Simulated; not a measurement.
System: NaNbO3 (Lueshite).

The database entry behind the starting cell is an old determination (1925), so it need not match the best structure at ambient conditions.

The structure is cubic, space group Pm-3m (No. 221). The conventional cell has a = 3.906 Å, b = 3.906 Å, c = 3.906 Å, α = 90.00°, β = 90.00°, γ = 90.00°. Na has 12 O at 2.76 Å nearest. Nearest to Nb lie 6 O at 1.95 Å. Nearest to O lie 2 Nb at 1.95 Å and 4 Na at 2.76 Å. Farther neighbours and most contacts between anions are not listed.

```
Na Nb O
1.0
     3.90600    0.00000    0.00000
     0.00000    3.90600    0.00000
     0.00000    0.00000    3.90600
Na Nb O
1 1 3
Direct
  0.00000 0.00000 0.00000
  0.50000 0.50000 0.50000
  0.50000 0.50000 0.00000
  0.00000 0.50000 0.50000
  0.50000 0.00000 0.50000
```

The cell and positions come from the Crystallography Open Database and are kept as given unless a step says otherwise. PAW set soft_1, made with PBE.

Gaps computed with an electronic-structure code without a self-energy: LDA 1.68 eV, HSE06 3.06 eV and PBE0 3.80 eV.

Estimate the G0W0@LDA gap with 4×4×4 mesh, 472 empty bands, screening to 230 eV, default PAW files.

About 3.03 eV: on its mesh the run moves the gap from 1.66 eV by +1.38 eV. Among the scalar-relativistic levels given, HSE06 is nearest (+0.03 eV). Bands and cutoff are finite, so the gap is not at the basis limit. The miss can reach some tenths of an eV and take either sign; the mesh is an error of its own. The 4×4×4 mesh is coarse for this cell (its supercell is 16 Å along the shortest edge). The RPA ε∞ on it, from the LDA start, is 6.77; such meshes misread the long-range screening, most where the gap is narrow. This is the ideal cubic cell; many perovskites, halides above all, are cubic only on average, and local tilts or off-centring can widen the gap. The many-body steps are scalar-relativistic: spin-orbit coupling is not in them.

Wall times in the study that this comes from, which may hold more runs than are used here (NaNbO3, 5 atoms), on shared hosts:

| run | level | k-mesh | cutoff | empty bands | screening cutoff | frequencies | hardware | runs | wall time |
| --- | --- | --- | --- | --- | --- | --- | --- | --- | --- |
| SCF and bands | LDA | 6×6×6 | 420 eV | – | – | – | 1 × NVIDIA H100 80GB HBM3 (shared by up to 6 runs) with 3 threads of AMD EPYC 7R13 (Zen 3) | 1 | 17 s |
| G0W0 | LDA | 4×4×4 | 420 eV | 62 to 472 | 60 eV to 230 eV | contour deformation; plasmon pole | 1 × NVIDIA H100 80GB HBM3 (shared by up to 6 runs) with 3 threads of AMD EPYC 7R13 (Zen 3) | 6 | 15 to 30 s each |
| SCF and bands | HSE06 | 4×4×4 | 420 eV | – | – | – | 1 × NVIDIA H100 80GB HBM3 (shared by up to 6 runs) with 3 threads of AMD EPYC 7R13 (Zen 3) | 1 | 25 s |
| SCF and bands | r2SCAN | 6×6×6 | 500 eV | – | – | – | 1 × NVIDIA H100 80GB HBM3 (shared by up to 6 runs) with 3 threads of AMD EPYC 7R13 (Zen 3) | 1 | 13 s |
| SCF and bands | LDA, spin-orbit | 6×6×6 | 420 eV | – | – | – | 1 × NVIDIA H100 80GB HBM3 (shared by up to 6 runs) with 3 threads of AMD EPYC 7R13 (Zen 3) | 1 | 10 s |
| G0W0 | HSE06 | 4×4×4 | 420 eV | 472 | 230 eV | contour deformation | 1 × NVIDIA H100 80GB HBM3 (shared by up to 6 runs) with 3 threads of AMD EPYC 7R13 (Zen 3) | 1 | 46 s |
| SCF and optical response | LDA | 6×6×6 | 420 eV | – | – | – | 1 × NVIDIA H100 80GB HBM3 (shared by up to 6 runs) with 3 threads of AMD EPYC 7R13 (Zen 3) | 1 | 22 s |
| dielectric response | LDA | 6×6×6 | 420 eV | – | – | – | 1 × NVIDIA H100 80GB HBM3 (shared by up to 6 runs) with 3 threads of AMD EPYC 7R13 (Zen 3) | 1 | 40 s |
| SCF and bands | PBE0 | 4×4×4 | 420 eV | – | – | – | 1 × NVIDIA H100 80GB HBM3 (shared by up to 6 runs) with 3 threads of AMD EPYC 7R13 (Zen 3) | 1 | 17 s |
| G0W0 | PBE0 | 4×4×4 | 420 eV | 472 | 230 eV | contour deformation | 1 × NVIDIA H100 80GB HBM3 (shared by up to 6 runs) with 3 threads of AMD EPYC 7R13 (Zen 3) | 1 | 41 s |
| G0W0 | LDA | 4×4×4 | 930 eV | 699 | 299 eV | contour deformation | 1 × NVIDIA H100 80GB HBM3 (shared by up to 6 runs) with 2 threads of AMD EPYC 7R13 (Zen 3) | 1 | 22 s |

[Paths, hosts, dates, memory and timing lines, banners, echoed tables and standing remarks are left out of the program output.]

[Logs are printed without paths, hosts, clocks, repeated set-up lines and the standing remarks that a program may print on its own settings, such as how far it seeks lower states.]

[Runs of the session that timed out or met a known fault of the program may be left out.]

[Cells called generated may have been cut or substituted from an entry of the Crystallography Open Database or the Materials Project.]

[Hosts, paths, dates, database ids (printed as entryN), source tags and the programs' standing remarks are cut or masked in the printed files.]
